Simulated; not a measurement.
# HBr (Fmmm): phonons up a ladder of methods

Which level is worth its cost for the vibrations of HBr (Fmmm)?

Method: DFT PBEsol, scalar-relativistic, plane waves, PAW, in the first sound run; inputs show where later runs differ.

The database entry behind the starting cell is an old determination (1933), so it need not match the best structure at ambient conditions.

**1. Starting point**

The structure is orthorhombic, space group Fmmm (No. 69). Conventional cell: a = 5.555 Å, b = 5.640 Å, c = 6.063 Å, α = 90.00°, β = 90.00°, γ = 90.00°. Nearest to H lie 4 Br at 2.78 to 2.82 Å. Nearest to Br lie 4 H at 2.78 to 2.82 Å. Farther neighbours and most contacts between anions are not listed.

Structure file:

```cif
data_structure
_symmetry_space_group_name_H-M 'P 1'
_symmetry_Int_Tables_number 1
_cell_length_a 4.1403
_cell_length_b 4.1115
_cell_length_c 3.9581
_cell_angle_alpha 61.703
_cell_angle_beta 60.971
_cell_angle_gamma 57.326
_cell_volume 47.49
loop_
_atom_site_label
_atom_site_type_symbol
_atom_site_fract_x
_atom_site_fract_y
_atom_site_fract_z
_atom_site_occupancy
H1 H 0.00000 0.00000 0.00000 1
Br2 Br 0.50000 0.50000 0.50000 1
```

**2. Coarse relaxation**

The start is far from rest, so a relaxation with loose tolerances brings it close first.

The input, input.yaml:

```yaml
crystal:
  lattice:
    - [0.0, 2.82, 3.0315]
    - [2.7775, 0.0, 3.0315]
    - [2.7775, 2.82, 0.0]
  atoms:
    - { symbol: H, position: [0.0, 0.0, 0.0] }
    - { symbol: Br, position: [0.5, 0.5, 0.5] }
kpoints:
  mp_grid: { grid: [6, 6, 6] }
hamiltonian:
  xc: pbesol
scf:
  occupations: { method: gaussian, width: 0.1 }
output:
  forces: true
  stress: true
  eigenvalues: true
relax:
  adjacent_minimum: "off"
  f_tol: 0.05
  max_steps: 80
  cell: { stress_tol: 0.5 }
```

On the command line:

```
dft run input.yaml --threads 4 --pin off --max-ram 7168MiB --backend cpu --events-out ev --progress --plain --runs-dir out
```

Numbers of over 12 decimals in the logs are rounded to 6 here.

The log of the run:

```text
The last accepted step is kept in <dir> (removed where the run ends without a failure and the disk answers)
Engine: dft, aarch64-unknown-linux-gnu
Pseudopotentials: kind: paw
Pseudopotential: H, paw, valence charge 1, recommended cutoff 420 eV (normal), H.paw
Pseudopotential: Br, paw, valence charge 7, recommended cutoff 420 eV (normal), Br.paw
Functional definition: PBEsol
  exchange = pbesol_x
[...]
--- Relaxed structure (20 steps of the walk, 19 accepted, 2 SCFs on fresh bases) ---
  F+E_penalty+E_count = -2751.98424262 eV   max|allowed force component| = 6.311e-30 eV/Å   (the final SCF, on the basis selected at the relaxed cell)
  cell:  # Å, volume = 47.8924 Å³
    - [2.4868497039099314e-17, 3.776029, 3.787562]
    - [1.674331, 0, 3.787562]
    - [1.674331, 3.776029, 2.2784842660761533e-17]
  atoms:
    - { symbol: H, position: [0, 0, 0] }
    - { symbol: Br, position: [0.500000, 0.500000, 0.500000] }
[key lines of the parts left out:]
SCF converged after 4 iterations
Free energy (F): -2751.984243 eV
Fermi energy:    -0.430766 eV
P = ⅓ Tr σ = 0.0581 GPa (0.581 kbar)
```

Elapsed: 8 s, on 4 threads of Arm Neoverse V2, shared host; peak memory 0.31 GiB; 27 s of CPU time.

Step by step:

```
step  energy less that of the first step (eV)  largest force component (eV/Å)  pressure (GPa)  volume (Å³)
   1                                   0.0000                          0.0000           -8.44        47.49
   2                                  -0.3125                          0.0000           -8.72        42.14
   3                                  -0.5889                          0.0000           -8.26        37.78
   4                                  -0.8172                          0.0000           -6.82        34.34
   5                                  -1.0037                          0.0000           -5.00        31.81
   6                                  -1.1865                          0.0000           -2.58        30.05
   7                                  -1.4319                          0.0000            0.06        28.70
   8                                  -1.6933                          0.0000            3.62        27.61
   9                                  -1.8734                          0.0000            8.36        27.87
  10                                  -1.9759                          0.0000            2.96        30.43
  11                                  -2.0539                          0.0000            1.98        32.98
  12                                  -2.1029                          0.0000            1.60        35.31
  13                                  -2.1387                          0.0000            1.29        37.39
  14                                  -2.1583                          0.0000            0.85        39.65
  15                                  -2.1555                          0.0000           -1.00        41.61
  16                                  -2.1608                          0.0000            0.33        40.33
  17                                  -2.1626                          0.0000            0.01        41.59
 18*                                  -2.1802                          0.0000            0.48        41.59
  19                                  -2.1877                          0.0000            0.29        43.69
  20                                  -2.1917                          0.0000            0.10        46.54
  21                                  -2.1921                          0.0000            0.03        47.89
 22*                                  -2.1946                          0.0000            0.06        47.89
```

Relaxation steps marked * repeat the geometry before them on a plane-wave basis chosen anew for their cell, so energy and pressure can jump there. Relaxation step 15 was tried and not accepted.

Forces are held to the 8 operations that the run works with; a distortion that breaks them can't arise in this run.

```
     cell as run  before  after   change
           a (Å)   4.140  5.348  +29.2 %
           b (Å)   4.112  4.141   +0.7 %
           c (Å)   3.958  4.131   +4.4 %
           α (°)   61.70  80.57  +30.6 %
           β (°)   60.97  49.80  -18.3 %
           γ (°)   57.33  49.63  -13.4 %
volume (Å³/atom)   23.74  23.95   +0.8 %
```

Final coordinates:

```
H Br
1.0
     0.00000    3.77603    3.78756
     1.67433    0.00000    3.78756
     1.67433    3.77603    0.00000
H Br
1 1
Direct
  0.00000 0.00000 0.00000
  0.50000 0.50000 0.50000
```

Numbers from this step:

- pressure: 0.05806 GPa
- gap on the k-mesh: 1.289 eV
- volume per atom: 23.95 Å³
- direct gap on mesh: 1.579 eV

In this step the volume went from 23.74 to 23.95 Å³/atom.

**3. Bringing the structure to rest**

Harmonic phonons are second derivatives at a point where the forces vanish, and they are wanted at zero stress, so atoms and cell are relaxed first.

The input, input.yaml:

```yaml
crystal:
  lattice:
    - [0.0, 3.7760286247, 3.7875619549]
    - [1.6743309, 0.0, 3.7875619549]
    - [1.6743309, 3.7760286247, 0.0]
  atoms:
    - { symbol: H, position: [0.0, 0.0, 0.0] }
    - { symbol: Br, position: [0.5, 0.5, 0.5] }
kpoints:
  mp_grid: { grid: [8, 8, 8] }
hamiltonian:
  xc: pbesol
scf:
  occupations: { method: gaussian, width: 0.02 }
output:
  forces: true
  stress: true
  eigenvalues: true
  write_density: true
  write_potential: true
  elf: true
  volumetric_format: npy
relax:
  adjacent_minimum: "off"
  f_tol: 0.005
  max_steps: 80
  cell: { stress_tol: 0.05 }
```

The log of the run:

```text
[...]
Crystal: 2 atoms, lattice volume = 47.892 Å³
Basis set: ecut = 420 eV, 929 PW (Γ), exchange–correlation on 72×60×60 points (8 copies of the dense FFT grid, shifted against one another)
Bands: 8, of which v1, the nominal top of the filled ones, is band 4 counted from 1 (3 counted from 0)
Symmetry: 8 space group operations
[...]
k-points: 95 of 512
[...]
SCF iter   1: F=—  HF=-2752.030966 eV  |F-HF|=—  |Δ(HF+E_count)|=         —  Δρ=8.74e-3  dr2=2.47e-2  ethr=1.77e-3  ⟨swp⟩=8.7  Hψ=7075  notcnv=0
[...]
SCF iter   6: F=-2752.023948 eV  HF=-2752.023948 eV  |F-HF|=8.50e-11  |Δ(HF+E_count)|=   1.16e-7  Δρ=1.15e-6  dr2=5.42e-10  ethr=5.31e-10  ⟨swp⟩=6.7  Hψ=4572  notcnv=0
SCF 1 converged in 6 iterations: F = -2752.023948 eV  dr2 = 5.42e-10
[...]
relax step   1: F+E_penalty+E_count = -2752.02394819 eV  Δ(F+E_penalty+E_count) = +0.000e0 eV  max|allowed force component| = 1.262e-29 eV/Å  Δτ_max = 0.0000 Å  P = -0.044 GPa  Ω = 47.892 Å³  (6 SCF iters, dr2 threshold 1.00e-7 eV, accepted)
Crystal: 2 atoms, lattice volume = 48.014 Å³
[...]
SCF iter   3: F=-2752.024066 eV  HF=-2752.024066 eV  |F-HF|=1.34e-8  |Δ(HF+E_count)|=   1.29e-7  Δρ=8.29e-6  dr2=1.13e-8  ethr=2.50e-9  ⟨swp⟩=11.5  Hψ=6031  notcnv=0
SCF 2 converged in 3 iterations: F = -2752.024066 eV  dr2 = 1.13e-8
relax step   2: F+E_penalty+E_count = -2752.02406594 eV  Δ(F+E_penalty+E_count) = -1.177e-4 eV  max|allowed force component| = 9.466e-30 eV/Å  Δτ_max = 0.0000 Å  P = +0.039 GPa  Ω = 48.014 Å³  energy of the carried Pulay correction = -3.287e-5 eV  (3 SCF iters, dr2 threshold 2.00e-7 eV, accepted)
Crystal: 2 atoms, lattice volume = 48.384 Å³
Basis set: ecut = 420 eV, 933 PW (Γ), exchange–correlation on 72×60×60 points (8 copies of the dense FFT grid, shifted against one another)
[...]
SCF iter   4: F=-2752.024118 eV  HF=-2752.024118 eV  |F-HF|=3.64e-9  |Δ(HF+E_count)|=   7.63e-8  Δρ=2.79e-6  dr2=2.79e-9  ethr=2.04e-10  ⟨swp⟩=9.4  Hψ=4966  notcnv=0
SCF 3 converged in 4 iterations: F = -2752.024118 eV  dr2 = 2.79e-9
relax step   3: F+E_penalty+E_count = -2752.02411792 eV  Δ(F+E_penalty+E_count) = -5.199e-5 eV  max|allowed force component| = 4.930e-32 eV/Å  Δτ_max = 0.0000 Å  P = +0.090 GPa  Ω = 48.384 Å³  energy of the carried Pulay correction = -1.289e-4 eV  (4 SCF iters, dr2 threshold 1.63e-8 eV, accepted)
[...]
relax step   4: F+E_penalty+E_count = -2752.02412224 eV  Δ(F+E_penalty+E_count) = -4.314e-6 eV  max|allowed force component| = 3.205e-30 eV/Å  Δτ_max = 0.0000 Å  P = +0.017 GPa  Ω = 49.021 Å³  energy of the carried Pulay correction = -2.900e-4 eV  (4 SCF iters, dr2 threshold 6.55e-8 eV, accepted)
[...]
relax step   5: F+E_penalty+E_count = -2752.02403290 eV  Δ(F+E_penalty+E_count) = +8.934e-5 eV  max|allowed force component| = 7.100e-30 eV/Å  Δτ_max = 0.0000 Å  P = -0.000 GPa  Ω = 49.562 Å³  energy of the carried Pulay correction = -4.260e-4 eV  (5 SCF iters, accepted)
Basis set: ecut = 420 eV, 965 PW (Γ), exchange–correlation on 80×60×60 points (8 copies of the dense FFT grid, shifted against one another)
[...]
SCF iter   5: F=-2752.024497 eV  HF=-2752.024497 eV  |F-HF|=8.46e-11  |Δ(HF+E_count)|=   1.03e-8  Δρ=2.22e-7  dr2=1.39e-11  ethr=1.00e-12  ⟨swp⟩=5.1  Hψ=3760  notcnv=0
SCF 6 converged in 5 iterations: F = -2752.024497 eV  dr2 = 1.39e-11
relax step   6: F+E_penalty+E_count = -2752.02449690 eV  Δ(F+E_penalty+E_count) = -4.640e-4 eV  max|allowed force component| = 7.100e-30 eV/Å  Δτ_max = 0.0000 Å  P = +0.003 GPa  Ω = 49.562 Å³  stress off target by 9.05e-3 GPa  SCF on the basis re-selected at this cell (its energy is not comparable with the rows above)  (5 SCF iters)
[...]
SCF converged after 5 iterations
Free energy (F): -2752.024497 eV
[...]
Internal energy: -2752.024497 eV  (E = F + TS)
E sigma→0 (E₀):  -2752.024497 eV
Fermi energy:    -0.649155 eV
[...]
--- Stress (GPa, compression-positive) ---
       -0.008365       0.000000      -0.000000
        0.000000       0.009052      -0.000000
       -0.000000      -0.000000       0.008751
  P = ⅓ Tr σ = 0.0031 GPa (0.031 kbar)
--- Band table (eV; the first three rows and the last of 95) ---
[...]
--- Relaxed structure (5 steps of the walk, 5 accepted, 1 SCFs on fresh bases) ---
[...]
cell:  # Å, volume = 49.5622 Å³
    - [0.0, 3.849730, 3.850046]
    - [1.671954, 0.0, 3.850046]
    - [1.671954, 3.849730, 0.0]
  atoms:
    - { symbol: H, position: [0.0, 0.0, 0.0] }
    - { symbol: Br, position: [0.500000, 0.5, 0.500000] }
```

The job ended after 4.3 s (4 threads; peak memory 0.36 GiB; 16 s of CPU time).

The steps of the relaxation:

```
step  energy less that of the first step (eV)  largest force component (eV/Å)  pressure (GPa)  volume (Å³)
   1                                   0.0000                          0.0000           -0.04        47.89
   2                                  -0.0001                          0.0000            0.04        48.01
   3                                  -0.0002                          0.0000            0.09        48.38
   4                                  -0.0002                          0.0000            0.02        49.02
   5                                  -0.0001                          0.0000            0.00        49.56
  6*                                  -0.0005                          0.0000            0.00        49.56
```

Relaxation steps marked * repeat the geometry before them on a plane-wave basis chosen anew for their cell, so energy and pressure can jump there.

Forces are held to the 8 operations that the run works with; a distortion that breaks them can't arise in this run.

```
     cell as run  before  after  change
           a (Å)   5.348  5.445  +1.8 %
           b (Å)   4.141  4.197  +1.4 %
           c (Å)   4.131  4.197  +1.6 %
           α (°)   80.57  80.87  +0.4 %
           β (°)   49.80  49.57  -0.5 %
           γ (°)   49.63  49.56  -0.1 %
volume (Å³/atom)   23.95  24.78  +3.5 %
```

Final coordinates:

```xyz
2
Lattice="0.0000 3.8497 3.8500 1.6720 0.0000 3.8500 1.6720 3.8497 0.0000" Properties=species:S:1:pos:R:3 pbc="T T T"
H     0.0000    0.0000    0.0000
Br    1.6720    3.8497    3.8500
```

Numbers from this step:

| Quantity | Value |
| --- | --- |
| pressure | 0.003146 GPa |
| gap on the k-mesh | 1.418 eV |
| volume per atom | 24.78 Å³ |
| direct gap on mesh | 1.714 eV |

Electrostatic potential energy in the ac plane of the cell as run, not the conventional one, at fractional y = 0.000, with atoms of H within 0.2 Å of it. With pseudopotentials it is smooth inside the atoms' cores, unlike the true potential.

Ten even steps from '0' (-15 eV) to '9' (6 eV), each cell a mean:
```
016899999999984
646899999999998
877899999999999
988899999999999
999999999999999
999999999999999
999999999998899
999999999998888
899999999998766
489999999999741
048999999999850
```
Columns run along a (5.4 Å; values clipped at the 3rd and 97th percentile), rows up along c (4.2 Å). Atoms in or near the plane, at fractional coordinates: H at (0.00, 0.00).

ELF in the ac plane of the cell as run, not the conventional one, at fractional y = 0.000, with atoms of H within 0.2 Å of it. It is the smooth field of the valence electrons, not physical close to the nuclei.

Ten even steps from '_' (0.00) to '@' (0.94), each cell a mean:
```
@@@@==..__________________::##
++##++::____________________::
--====--..__________________..
::--====--..______..::..______
__::======::______::----::____
____::====--..____..--====::__
______..----..____..::======::
..______......______..--====--
--..__________________::==++++
**::__________________..--##%%
@@##::__________________..**@@
```
Columns run along a (5.4 Å), rows up along c (4.2 Å). Atoms in or near the plane, at fractional coordinates: H at (0.00, 0.00).

Valence density in the ac plane of the cell as run, not the conventional one, at fractional y = 0.000, with atoms of H within 0.2 Å of it. It is the smooth field of the valence electrons, not physical close to the nuclei.

Ten steps, logarithmic in the rise over the least value, from '0' (0.0 e/Å³) to '9' (1.0 e/Å³), each cell a mean:
```
986421000001357
777531000001235
566542111111123
455543212222222
234443222333322
223343222344432
222232222345554
421111111235665
532100001134676
753100000023578
975210000012479
```
Columns run along a (5.4 Å), rows up along c (4.2 Å). Atoms in or near the plane, at fractional coordinates: H at (0.00, 0.00).

In this step the volume went from 23.95 to 24.78 Å³/atom.

**4. Tight relaxation**

Phonons need a cell at rest on their own settings, so the relaxation is repeated with tight tolerances on forces and stress on the k mesh and occupations of the first response run.

input.yaml, the sections that differ from step 3:

```yaml
crystal:
  lattice:
    - [0.0, 3.8497299458, 3.8500463431]
    - [1.6719536351, 0.0, 3.8500463431]
    - [1.6719536351, 3.8497299458, 0.0]
  atoms:
    - { symbol: H, position: [0.0, 0.0, 0.0] }
    - { symbol: Br, position: [0.5, 0.5, 0.5] }
scf:
  occupations: { method: fixed }
relax:
  adjacent_minimum: "off"
  f_tol: 0.001
  max_steps: 60
  cell: { stress_tol: 0.01 }
# kpoints, hamiltonian, output: as in step 3
```

The log of the run:

```text
[...]
Crystal: 2 atoms, lattice volume = 49.562 Å³
Basis set: ecut = 420 eV, 965 PW (Γ), exchange–correlation on 80×60×60 points (8 copies of the dense FFT grid, shifted against one another)
Bands: 8, of which v1, the nominal top of the filled ones, is band 4 counted from 1 (3 counted from 0)
Symmetry: 8 space group operations
[...]
k-points: 95 of 512
[...]
P = ⅓ Tr σ = 0.0031 GPa (0.031 kbar)
--- Band table (eV; the first three rows and the last of 95) ---
[...]
--- Relaxed structure (1 steps of the walk, 1 accepted, 1 SCFs on fresh bases) ---
[...]
cell:  # Å, volume = 49.5622 Å³
    - [0.0, 3.8497299458, 3.8500463431]
    - [1.6719536351, 0.0, 3.8500463431]
    - [1.6719536351, 3.8497299458, 0.0]
  atoms:
    - { symbol: H, position: [0.0, 0.0, 0.0] }
    - { symbol: Br, position: [0.5, 0.5, 0.500000] }
[key lines of the parts left out:]
SCF converged after 5 iterations
Free energy (F): -2752.024497 eV
Fermi energy:    -1.358536 eV
```

Elapsed: 1.7 s, on 4 threads; peak memory 0.35 GiB; 5.9 s of CPU time.

Little changed from the start: no atom moved by 0.005 Å and no cell edge by 0.1 %.

This step gave:

| Quantity | Value |
| --- | --- |
| pressure | 0.003138 GPa |

ELF in the ac plane of the cell as run, not the conventional one, at fractional y = 0.000, with atoms of H within 0.2 Å of it. It is the smooth field of the valence electrons, not physical close to the nuclei.

Values, 11 rows by 15 columns, each cell a mean:
```
0.91 0.85 0.47 0.13 0.03 0.01 0.00 0.00 0.00 0.00 0.00 0.01 0.06 0.24 0.66
0.56 0.68 0.52 0.25 0.09 0.02 0.01 0.01 0.01 0.02 0.01 0.01 0.02 0.09 0.27
0.30 0.43 0.44 0.33 0.18 0.07 0.01 0.01 0.04 0.09 0.07 0.02 0.01 0.04 0.14
0.20 0.35 0.41 0.40 0.30 0.15 0.03 0.02 0.05 0.19 0.25 0.15 0.04 0.02 0.06
0.07 0.24 0.40 0.45 0.41 0.25 0.07 0.02 0.05 0.21 0.37 0.37 0.22 0.07 0.02
0.02 0.07 0.23 0.39 0.43 0.31 0.11 0.02 0.03 0.17 0.37 0.45 0.41 0.25 0.08
0.07 0.02 0.05 0.18 0.31 0.29 0.12 0.02 0.02 0.10 0.28 0.40 0.44 0.38 0.23
0.17 0.05 0.02 0.03 0.10 0.16 0.10 0.02 0.01 0.05 0.16 0.30 0.40 0.41 0.33
0.29 0.12 0.04 0.01 0.01 0.03 0.04 0.02 0.01 0.02 0.07 0.19 0.38 0.54 0.50
0.65 0.28 0.08 0.02 0.01 0.00 0.01 0.01 0.00 0.01 0.03 0.10 0.32 0.69 0.84
0.94 0.66 0.22 0.05 0.01 0.00 0.00 0.00 0.00 0.00 0.01 0.04 0.16 0.57 0.92
```
Columns run along a (5.4 Å), rows up along c (4.2 Å). Atoms in or near the plane, at fractional coordinates: H at (0.00, 0.00).

Electrostatic potential energy in the ac plane of the cell as run, not the conventional one, at fractional y = 0.000, with atoms of H within 0.2 Å of it. With pseudopotentials it is smooth inside the atoms' cores, unlike the true potential.

Ten even steps from '_' (-15 eV) to '@' (6 eV), each cell a mean:
```
__..**%%@@@@@@@@@@@@@@@@@@%%==
**==**%%@@@@@@@@@@@@@@@@@@@@%%
%%####%%@@@@@@@@@@@@@@@@@@@@@@
@@%%%%%%@@@@@@@@@@@@@@@@@@@@@@
@@@@@@@@@@@@@@@@@@@@@@@@@@@@@@
@@@@@@@@@@@@@@@@@@@@@@@@@@@@@@
@@@@@@@@@@@@@@@@@@@@@@%%%%@@@@
@@@@@@@@@@@@@@@@@@@@@@%%%%%%%%
%%@@@@@@@@@@@@@@@@@@@@%%##****
==%%@@@@@@@@@@@@@@@@@@@@##==..
__==%%@@@@@@@@@@@@@@@@@@%%++__
```
Columns run along a (5.4 Å; values clipped at the 3rd and 97th percentile), rows up along c (4.2 Å). Atoms in or near the plane, at fractional coordinates: H at (0.00, 0.00).

Valence density in the ac plane of the cell as run, not the conventional one, at fractional y = 0.000, with atoms of H within 0.2 Å of it. It is the smooth field of the valence electrons, not physical close to the nuclei.

Ten steps, logarithmic in the rise over the least value, from '_' (0.0 e/Å³) to '@' (1.0 e/Å³), each cell a mean:
```
@@%%**==::..__________..--++##
######++--..__________..::--++
++****++==::..............::--
==++++++==--::..::::::::::::::
::--======--::::::--------::::
::::----==--::::::--======--::
::::::::--::::::::--==++++++==
==::..............::--++****++
++--::..________....--==**##**
##++--..____________::--++##%%
@@##++::..__________..::==##@@
```
Columns run along a (5.4 Å), rows up along c (4.2 Å). Atoms in or near the plane, at fractional coordinates: H at (0.00, 0.00).

The forces vanish by symmetry and the pressure is 0.003 GPa, within the tolerances set. The cell now holds 24.78 Å³/atom. Within 0.01 Å the structure now has space group I4/mmm, not the Fmmm of the start.

(Continued in part 2 of 4.)

[Logs are printed without paths, hosts, clocks, repeated set-up lines and the standing remarks that a program may print on its own settings, such as how far it seeks lower states.]

[Hosts, paths, dates, database ids (printed as entryN), source tags and the programs' standing remarks are cut or masked in the printed files.]
